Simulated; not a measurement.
# The self-interstitial Zn_i (6-fold void) in ZnS (F-43m) at charge −1

Aim: the structure, spin and electronic states of Zn_i (6-fold void) in ZnS (F-43m) with charge −1. The model is a cell of 54 host atoms with 1 Zn put in.

Method: plane-wave PAW DFT, r2SCAN and HSE06; relaxation and single points of a defect supercell at fixed charge in a uniform background.

Most raw output is cut from this account.

In doubt: a hybrid run on one k-point (steps 3, 4), which bears on gaps, levels and energies.

## (1) Set-up

The cell holds 55 atoms: 28 Zn and 27 S. Its edges and angles: a = 11.435 Å, b = 11.435 Å, c = 11.435 Å, α = 60.0°, β = 60.0°, γ = 60.0°. It derives from ZnS (space group F-43m). Nearest the centre at fractional (0.125, 0.292, 0.792): Zn55 at 0.00 Å, Zn7 at 2.23 Å, S6 at 2.23 Å, Zn29 at 2.23 Å, S42 at 2.23 Å, S4 at 2.23 Å, Zn11 at 2.23 Å, S48 at 3.50 Å. The cell carries charge −1.

Coordinates:

```xyz
55
Lattice="0.0000 8.0855 8.0855 8.0855 0.0000 8.0855 8.0855 8.0855 0.0000" Properties=species:S:1:pos:R:3 pbc="T T T"
Zn    0.0000    0.0000    0.0000
S     4.0427    4.0427    4.0427
Zn    2.6952    2.6952    0.0000
S     6.7379    6.7379    4.0427
Zn    5.3903    5.3903    0.0000
S     9.4331    9.4331    4.0427
Zn    2.6952    0.0000    2.6952
S     6.7379    4.0427    6.7379
Zn    5.3903    2.6952    2.6952
S     9.4331    6.7379    6.7379
Zn    8.0855    5.3903    2.6952
S    12.1282    9.4331    6.7379
Zn    5.3903    0.0000    5.3903
S     9.4331    4.0427    9.4331
Zn    8.0855    2.6952    5.3903
S    12.1282    6.7379    9.4331
Zn   10.7806    5.3903    5.3903
S    14.8234    9.4331    9.4331
Zn    0.0000    2.6952    2.6952
S     4.0427    6.7379    6.7379
Zn    2.6952    5.3903    2.6952
S     6.7379    9.4331    6.7379
Zn    5.3903    8.0855    2.6952
S     9.4331   12.1282    6.7379
Zn    2.6952    2.6952    5.3903
S     6.7379    6.7379    9.4331
Zn    5.3903    5.3903    5.3903
S     9.4331    9.4331    9.4331
Zn    8.0855    8.0855    5.3903
S    12.1282   12.1282    9.4331
Zn    5.3903    2.6952    8.0855
S     9.4331    6.7379   12.1282
Zn    8.0855    5.3903    8.0855
S    12.1282    9.4331   12.1282
Zn   10.7806    8.0855    8.0855
S    14.8234   12.1282   12.1282
Zn    0.0000    5.3903    5.3903
S     4.0427    9.4331    9.4331
Zn    2.6952    8.0855    5.3903
S     6.7379   12.1282    9.4331
Zn    5.3903   10.7806    5.3903
S     9.4331   14.8234    9.4331
Zn    2.6952    5.3903    8.0855
S     6.7379    9.4331   12.1282
Zn    5.3903    8.0855    8.0855
S     9.4331   12.1282   12.1282
Zn    8.0855   10.7806    8.0855
S    12.1282   14.8234   12.1282
Zn    5.3903    5.3903   10.7806
S     9.4331    9.4331   14.8234
Zn    8.0855    8.0855   10.7806
S    12.1282   12.1282   14.8234
Zn   10.7806   10.7806   10.7806
S    14.8234   14.8234   14.8234
Zn    8.7593    7.4117    3.3690
```

Screening for the image-charge correction: ε∞ = 6.09, ε0 = 9.21, computed on the host (DFPT, PBEsol, on the r2SCAN cell), and a cell off the functional's own equilibrium shifts the ionic part.

The cell's shortest repeat is 11.4 Å.

The run is spin-polarised, with the moment locked to 1 μB.

## (2) Relaxing the atoms, r2SCAN

Each atom starts 0.05 Å or so off its site in a random direction: a symmetric start keeps its symmetry, and would miss off-centre moves and Jahn–Teller distortions. Forces are taken at one point at (¼, ¼, ¼). The cell holds 1 electron more than the neutral one, with a uniform background that keeps it neutral on the whole. The electron count is odd, so at least one spin is unpaired; this run locks the moment at 1 μB.

Contents of qm1_M1.relax/input.yaml:

```yaml
crystal:
  lattice:
    - [0.0, 2.69516123, 2.69516123]
    - [2.69516123, 0.0, 2.69516123]
    - [2.69516123, 2.69516123, 0.0]
  atoms:
    - { symbol: Zn, position: [0.0, 0.0, 0.0] }
    - { symbol: S, position: [0.75, 0.75, 0.75] }
  supercell: [3, 3, 3]
  defects:
    - { interstitial: { symbol: Zn, position: [0.125, 0.291667, 0.791667] } }
total_charge: -1
basis:
  ecutwfc: 500
  xc_grid: 2
hamiltonian:
  xc: r2scan
  pseudopotentials: { kind: paw, paw: { folder: soft_1 } }
kpoints:
  mp_grid: { grid: [1, 1, 1], shift: [0.25, 0.25, 0.25] }
magnetization:
  spin_polarized: true
  initial_magnetization: 1
  spin_locking: { lock_magnetization: hard }
scf:
  occupations: { method: fixed }
  max_iter: 80
output:
  forces: true
  charged_corrections:
    epsilon: 6.09
    static_epsilon: 9.21
    defect_position: [0.125, 0.291667, 0.791667]
relax:
  f_tol: 0.02
  max_steps: 60
  random_displacement: { amplitude: 0.05, seed: 1254 }
checkpoint:
  write: "../qm1_M1.relax.run"
  compress: false
  write_wavefunctions: true
  write_every: 100000
```

Run with:

```console
dft run input.yaml --threads 8 --pin off --max-ram 18841MiB --backend cpu --events-out ev --progress --plain --runs-dir out
```

Elapsed: 9.7 min, on 8 threads of Arm Neoverse V1, shared host; peak memory 5.1 GiB; 75 min of CPU time.

Step by step:

| step | energy less that of the first step (eV) | largest force component (eV/Å) |
| --- | --- | --- |
| 1 | 0.0000 | 2.7624 |
| 2 | -1.2909 | 1.8378 |
| 3 | -2.2198 | 0.3604 |
| 4 | -2.4131 | 0.3287 |
| 5 | -2.5644 | 0.2260 |
| 6 | -2.6358 | 0.1271 |
| 7 | -2.6472 | 0.1366 |
| 8 | -2.6657 | 0.1364 |
| 9 | -2.6761 | 0.0570 |
| 10 | -2.6749 | 0.0783 |
| 11 | -2.6797 | 0.0135 |
| 12 | -2.6810 | 0.0250 |
| 13 | -2.6804 | 0.1013 |
| 14 | -2.6829 | 0.0065 |
| 15 | -2.6831 | 0.0139 |

Relaxation steps 10, 13 were tried and not accepted.

The atoms that moved most (Å, from the sites as typed, ahead of the random displacement, the mean shift of all atoms taken out):

```
atom      dx      dy      dz  length
Zn55   0.789  -0.524   0.792   1.234
Zn29  -0.201   0.085   0.064   0.227
 Zn7   0.062   0.082  -0.199   0.224
 S42   0.042   0.065  -0.190   0.205
  S4  -0.189   0.065   0.042   0.204
Zn17   0.056  -0.172   0.054   0.189
 S46   0.040  -0.168   0.039   0.177
Zn11   0.095   0.115   0.094   0.176
```

The largest force component ends at 0.0139 eV/Å, within the tolerance of 0.02 eV/Å. The energy fell by 2.68 eV, counted from the randomly displaced start.

Neighbours of Zn55 at the end:

```csv
atom,distance (Å)
Zn11,2.379
Zn7,2.467
Zn29,2.467
Zn17,2.469
S6,2.617
S10,2.625
S48,2.629
S4,3.001
S42,3.005
S46,3.014
```

## (3) Geometry, HSE06

A change of functional changes the forces, most of all where a carrier localises, so the structure is relaxed again under HSE06.

Contents of qm1_M1.hrelax/input.yaml:

```yaml
crystal:
  checkpoint: "../qm1_M1.relax.run"
  host: checkpoint
total_charge: -1
basis:
  ecutwfc: 420
  xc_grid: 2
hamiltonian:
  xc: hse06
  pseudopotentials: { kind: paw, paw: { folder: soft_1 } }
kpoints:
  mp_grid: { grid: [1, 1, 1], shift: [0.25, 0.25, 0.25] }
magnetization:
  spin_polarized: true
  initial_magnetization: 1
  spin_locking: { lock_magnetization: hard }
scf:
  occupations: { method: fixed }
  max_iter: 80
output:
  forces: true
  charged_corrections:
    epsilon: 6.09
    static_epsilon: 9.21
    defect_position: [0.125, 0.291667, 0.791667]
relax:
  f_tol: 0.03
  max_steps: 40
  escape_saddle: false
checkpoint:
  write: "../qm1_M1.hrelax.run"
  compress: false
  write_wavefunctions: true
  write_every: 100000
```

It took 24 min on 8 threads; peak memory 5.5 GiB.

Relaxation path:

```
step  energy less that of the first step (eV)  largest force component (eV/Å)
   1                                   0.0000                          0.0627
   2                                  -0.0039                          0.0335
   3                                  -0.0049                          0.0116
```

The atoms that moved most (Å):

```csv
atom,dx,dy,dz,length
Zn7,0.009,0.010,-0.009,0.016
Zn17,0.009,-0.007,0.010,0.016
Zn29,-0.008,0.009,0.009,0.015
S38,0.008,0.008,-0.007,0.013
S52,0.008,-0.006,0.008,0.013
Zn11,-0.008,-0.007,-0.007,0.013
S22,-0.006,0.008,0.008,0.013
S6,0.000,-0.010,0.001,0.010
```

The largest force component ends at 0.0116 eV/Å, within the tolerance of 0.03 eV/Å. The energy fell by 0.00 eV.

Neighbours of Zn55 at the end:

```csv
atom,distance (Å)
Zn11,2.384
Zn29,2.484
Zn7,2.484
Zn17,2.485
S6,2.611
S10,2.619
S48,2.623
S4,2.993
S42,2.997
S46,3.006
```

## (4) Levels and charges at this geometry

This run also reports how far each state near the gap is spread, and the spin density at the nuclei.

Contents of qm1_M1.hybq/input.yaml:

```yaml
crystal:
  checkpoint: "../qm1_M1.hrelax.run"
  host: checkpoint
total_charge: -1
basis:
  ecutwfc: 420
  xc_grid: 2
hamiltonian:
  xc: hse06
  pseudopotentials: { kind: paw, paw: { folder: soft_1 } }
kpoints:
  mp_grid: { grid: [1, 1, 1], shift: [0.25, 0.25, 0.25] }
magnetization:
  spin_polarized: true
  initial_magnetization: 1
  spin_locking: { lock_magnetization: hard }
scf:
  occupations: { method: fixed }
  max_iter: 80
output:
  forces: true
  charged_corrections:
    epsilon: 6.09
    static_epsilon: 9.21
    defect_position: [0.125, 0.291667, 0.791667]
  eigenvalues: true
  eigenstates: { localisation: true }
  populations: true
  efg: {}
  write_density: true
  write_potential: true
  volumetric_format: npy
checkpoint:
  read: "../qm1_M1.hrelax.run"
  write: "../qm1_M1.hybq.run"
  compress: false
  write_wavefunctions: false
  write_every: 100000
```

The job ended after 4.8 min (8 threads; peak memory 4.7 GiB; 37 min of CPU time).

States next to the filling edge at the first k-point, on the run's own zero (eigenstates.tsv). The participation number counts the atoms that a state is spread over, of 55; bands count from 0.

```csv
spin,band,energy (eV),occupation,participation,largest share on,share
down,243,4.716,1.00,44.2,S40,0.03
down,244,4.852,1.00,38.2,S46,0.06
down,245,4.853,1.00,38.1,S4,0.05
down,246,5.262,1.00,37.6,S46,0.05
down,247,5.262,1.00,37.6,S20,0.05
down,248,7.640,1.00,8.5,Zn55,0.30
down,249,9.295,0.00,51.8,Zn29,0.03
down,250,9.668,0.00,32.8,Zn55,0.08
down,251,9.995,0.00,25.1,Zn29,0.10
down,252,9.995,0.00,25.1,Zn17,0.10
down,253,10.071,0.00,45.6,Zn47,0.04
up,244,4.842,1.00,38.7,S46,0.05
up,245,4.843,1.00,38.6,S4,0.05
up,246,5.253,1.00,37.9,S50,0.05
up,247,5.254,1.00,38.0,S20,0.05
up,248,7.568,1.00,8.6,Zn55,0.30
up,249,9.015,1.00,50.3,Zn29,0.03
up,250,9.596,0.00,34.8,Zn55,0.08
up,251,9.946,0.00,25.8,Zn29,0.10
up,252,9.947,0.00,25.8,Zn17,0.10
up,253,9.993,0.00,45.6,Zn47,0.04
up,254,10.155,0.00,39.0,Zn29,0.05
```

Under HSE06 at one point at (¼, ¼, ¼), the highest filled state is spin up, spread over 50 of 55 atoms, and the lowest empty one, 0.28 eV above it, is spin down, spread over 52 of 55 atoms.

Valence electrons by atom (Löwdin), nearest atoms first, with the excess over far atoms of the same element, which can also hold differences between inequivalent host sites (the log counts sites from 0):

| atom | distance from the centre (Å) | electrons | excess |
| --- | --- | --- | --- |
| Zn55 | 1.24 | 11.550 | 0.868 |
| Zn11 | 2.09 | 10.769 | 0.087 |
| S6 | 2.26 | 7.183 | 0.014 |
| S4 | 2.40 | 7.177 | 0.008 |
| Zn29 | 2.40 | 10.725 | 0.043 |
| Zn7 | 2.40 | 10.725 | 0.043 |
| S42 | 2.40 | 7.176 | 0.008 |
| S10 | 3.52 | 7.182 | 0.014 |

The largest moments in the atoms' spheres: Zn11 0.01, S52 0.01, S22 0.01, S38 0.01, Zn29 0.01, Zn7 0.01 μB.

Isotropic hyperfine couplings from the contact spin densities (Fermi contact term with core polarisation, no dipolar part), the largest:

```csv
atom,isotope,distance from the centre (Å),contact spin density (e/Å³),A (MHz)
Zn29,67Zn,2.40,2.37,98.2
Zn7,67Zn,2.40,2.35,97.6
Zn17,67Zn,3.69,2.32,96.3
S52,33S,5.94,1.67,84.8
S38,33S,4.55,1.66,84.7
S22,33S,4.55,1.66,84.7
Zn11,67Zn,2.09,1.76,73.2
S40,33S,4.26,1.35,68.6
S14,33S,5.18,1.34,68.1
S36,33S,5.18,1.34,68.0
```

Spin density in the ac plane at fractional y = 0.292, through the centre, with atoms of S and Zn within 0.45 Å of it.

Values in units of 1e-3 e/Å³, 13 rows by 16 columns, each cell a mean:
```
 1.2  1.8 -0.3  1.7  2.8 -0.1  0.3 -0.1  1.1  1.5  0.1  0.1 -0.2  0.1 -0.4  0.4
 0.2  0.2  0.6  1.6  1.9  0.3  0.3  0.1  1.9  2.7  0.5  0.3  0.8  2.4  2.1 -0.6
 3.2  4.3  2.1  0.4  0.0  1.6  1.9  0.9  0.2  0.2  0.1  0.8  1.0  1.0  0.6 -0.1
 3.1  5.8  3.3  0.1  1.3  2.2  4.6  2.1  0.3  0.5  0.4  1.4  1.4  0.3  0.7  1.3
 1.1  1.9  0.2 -0.4  0.4 -0.3  2.2  1.6  1.3  2.9  0.3  0.4  0.6  0.6  1.9  1.4
 0.5  0.8  0.6  2.0 -0.2  0.2  1.5  0.8  2.9  7.3  2.2  0.7  0.8  1.0  4.3  2.9
 0.0  0.7  1.1  2.1  0.2  0.3  0.4  0.4  0.3  1.5  0.1  0.6  1.3  0.6  0.7  0.7
 1.4  1.7  0.8  0.6  0.0  0.1  0.5  0.3  0.3  0.7  1.1  2.7  2.1  1.1  1.1  0.9
-0.1  1.0  0.1  0.1  0.1 -0.1  0.2  0.2  0.6  0.4  0.1  0.8  1.3  0.0  1.0  0.3
 0.3  0.5  0.3  2.5  1.7  0.3  0.6  0.1  1.1  1.5  0.4  0.8  0.4  2.0  6.7  4.3
 0.1  0.5  0.2  1.7  1.3  0.1  0.8  0.8  1.0  0.9  0.9  0.2  0.3  0.3  2.4  1.7
 3.5  2.5  0.9  0.2  0.1  0.6  1.4  1.1  0.9  0.3  0.0  0.4  0.4  0.5  1.3  2.4
 0.8  4.3  1.1  0.1  0.1 -0.2  1.3  0.7  0.3  0.5  0.0  0.2  0.4  0.4  0.7  0.3
```
Columns run along a (11.4 Å), rows up along c (11.4 Å). Atoms in or near the plane, at fractional coordinates: S at (0.25, 0.25), Zn at (0.99, 0.02), Zn at (0.00, 0.34), Zn at (0.01, 0.67), S at (0.58, 0.25), S at (0.60, 0.58), S at (0.58, 0.92), Zn at (0.33, 0.00), Zn at (0.34, 0.33), Zn at (0.36, 0.66), S at (0.92, 0.26), S at (0.92, 0.59), Zn at (0.66, 0.00), Zn at (0.67, 0.33) and more.

Electrostatic potential energy in the ac plane at fractional y = 0.292, through the centre, with atoms of S and Zn within 0.45 Å of it. With pseudopotentials it is smooth inside the atoms' cores, unlike the true potential.

Values in eV, 13 rows by 16 columns, each cell a mean:
```
-13  -1   1 -19  -7 -15 -17   2 -17 -13  -8 -19   0 -13 -18  -2
  8   8   6 -18 -24   4   8   8 -11 -30  -4   8   9   1 -20  -4
  7   9   8   7   3   6  10  10   9   3   2   8  10  10   7   3
-30  -1   9   8  -2 -27  -8   9   9   3 -28 -20   6   9   7 -16
-26 -14   6   1   1 -31 -39  -3  -3  -4 -13 -33  -5  -4 -13  -4
  6   7   6 -20 -23   1  -4   3 -12 -34  -8   5   6  -3 -32 -22
  7  10  10   3 -10   2  10  10   8  -5  -3   8  10  10   1  -4
-14   6  10   9  -4 -13   5  10   9   1 -17  -2   9  10   6 -15
-40 -13   5   4  -6 -41 -26   5   3   1 -31 -36   0   1   0 -13
  0   1  -1 -29 -16  -3  -8   3 -22 -26  -2  -6   3 -11 -33  -9
  8  10   9  -8 -19   4   9   9   0 -19  -3   9  10   7  -9  -8
 -3   9  10   8   0  -1   8  10   9   2  -5   6  10  10   2 -16
-41  -2   8   7 -12 -41 -16   7   8  -2 -39 -27   5   7   2 -34
```
Columns run along a (11.4 Å; values clipped at the 3rd and 97th percentile), rows up along c (11.4 Å). Atoms in or near the plane, at fractional coordinates: S at (0.25, 0.25), Zn at (0.99, 0.02), Zn at (0.00, 0.34), Zn at (0.01, 0.67), S at (0.58, 0.25), S at (0.60, 0.58), S at (0.58, 0.92), Zn at (0.33, 0.00), Zn at (0.34, 0.33), Zn at (0.36, 0.66), S at (0.92, 0.26), S at (0.92, 0.59), Zn at (0.66, 0.00), Zn at (0.67, 0.33) and more.

Valence density in the ac plane at fractional y = 0.292, through the centre, with atoms of S and Zn within 0.45 Å of it. It is the smooth field of the valence electrons, not physical close to the nuclei.

Ten steps, logarithmic in the rise over the least value, from '_' (0 e/Å³) to '@' (13 e/Å³), each cell a mean:
```
++++--::----====----==****==----======----++**++----======------
::::::::::==========--::--::::--========--::::::::--==========::
::......::--========--::......::--========::........::========--
::........::--======--::..______::--======--..______..::--==----
::............::----::::..________..::----::..__________..::::::
--::............::::::::..__________..::----::..__________..::--
**++--..........::--++++==::..______..::==****--............--++
####++::::..::..::--##@@@@++::::::::::::==##%%**--::::--::::::==
==++==--::----------==%%@@**------====----==**++------======----
::::::::::--========----====----==========--::::::::--==========
--....__..::========--::......::--========--::......::--========
--..______..::========::..______..--======--::..______::--======
::..________..::------::..________..::------::..________..::----
--::..________..::----::..__________..::----::..__________..----
##++::..______..::==**++--....____....--++**++--..........::--**
%%##++::::::::::::==##@@##--::::::::::--++%%%%++--::::----::--++
++++==------====----==##**==----======----++**++------======----
::::::::--==========--------::--========--::::::::::--========--
::......::--========--::......::--========--........::--========
::..______..--======--::..______::--======--..______..::--====--
::..________..::------::..________..::----::..__________..::----
==::__________..::----::..__________..------::..________..--==++
@@++::..____....::==****--....____....--**##++--..........--**@@
@@##==::::::::::::==##@@**--::::::::::--**@@%%++--::::::::::==%%
```
Columns run along a (11.4 Å), rows up along c (11.4 Å). Atoms in or near the plane, at fractional coordinates: S at (0.25, 0.25), Zn at (0.99, 0.02), Zn at (0.00, 0.34), Zn at (0.01, 0.67), S at (0.58, 0.25), S at (0.60, 0.58), S at (0.58, 0.92), Zn at (0.33, 0.00), Zn at (0.34, 0.33), Zn at (0.36, 0.66), S at (0.92, 0.26), S at (0.92, 0.59), Zn at (0.66, 0.00), Zn at (0.67, 0.33) and more.

## (5) Outcome

* charge: −1
* total moment: 1.00 μB, locked in the input
* energy gained in the first finished relaxation of this state as set up: 2.68 eV, from the start as set up
* largest displacement from the places given at the start (HSE06): 1.25 Å, counted against the far atoms
* neighbours of Zn55 (HSE06): Zn 2.38, Zn 2.48, Zn 2.48, Zn 2.48, S 2.61, S 2.62, S 2.62 Å
* highest filled state at the first k-point: spin up, spread over 50 of 55 atoms
* lowest empty state at the first k-point: 0.28 eV above it, spin down, spread over 52 of 55 atoms
* largest moment in an atom's sphere: 0.01 μB on Zn11, 2.1 Å from the centre

At charge −1 the cell relaxes by 2.68 eV from its start (a figure that depends in part on that start) in its first finished relaxation; after the last one (HSE06) atoms stand up to 1.25 Å from the places given at the start; at the first k-point the highest filled state is spread over 50 of 55 atoms and the lowest empty one lies 0.28 eV above it. The energy fell by 2.683 eV from the randomly displaced start; against the sites as typed, Zn55 ends farthest off, by 1.23 Å, once the mean shift is taken out. Zn55 ends 1.24 Å from where it was put, so the defect's name tells the start alone. Under HSE06, from the first step to the last the energy fell by 0.005 eV, and the largest move was 0.016 Å (Zn7). Under HSE06 the spin or a carrier reads as spread out; as far as it is, those hyperfine couplings shrink as the cell grows and aren't those of a centre alone. Keep in mind: one k-point off the zone centre stands for the whole zone.

[Logs are printed without paths, hosts, clocks, repeated set-up lines and the standing remarks that a program may print on its own settings, such as how far it seeks lower states.]

[Hosts, paths, dates, database ids (printed as entryN), source tags and the programs' standing remarks are cut or masked in the printed files.]

[A defect's name tells the site on which it was built; relaxed atoms can leave that site.]

[For some hosts the program warned that the k-mesh of the response run may be too coarse for force constants and the static dielectric constant; such warnings are not shown here.]
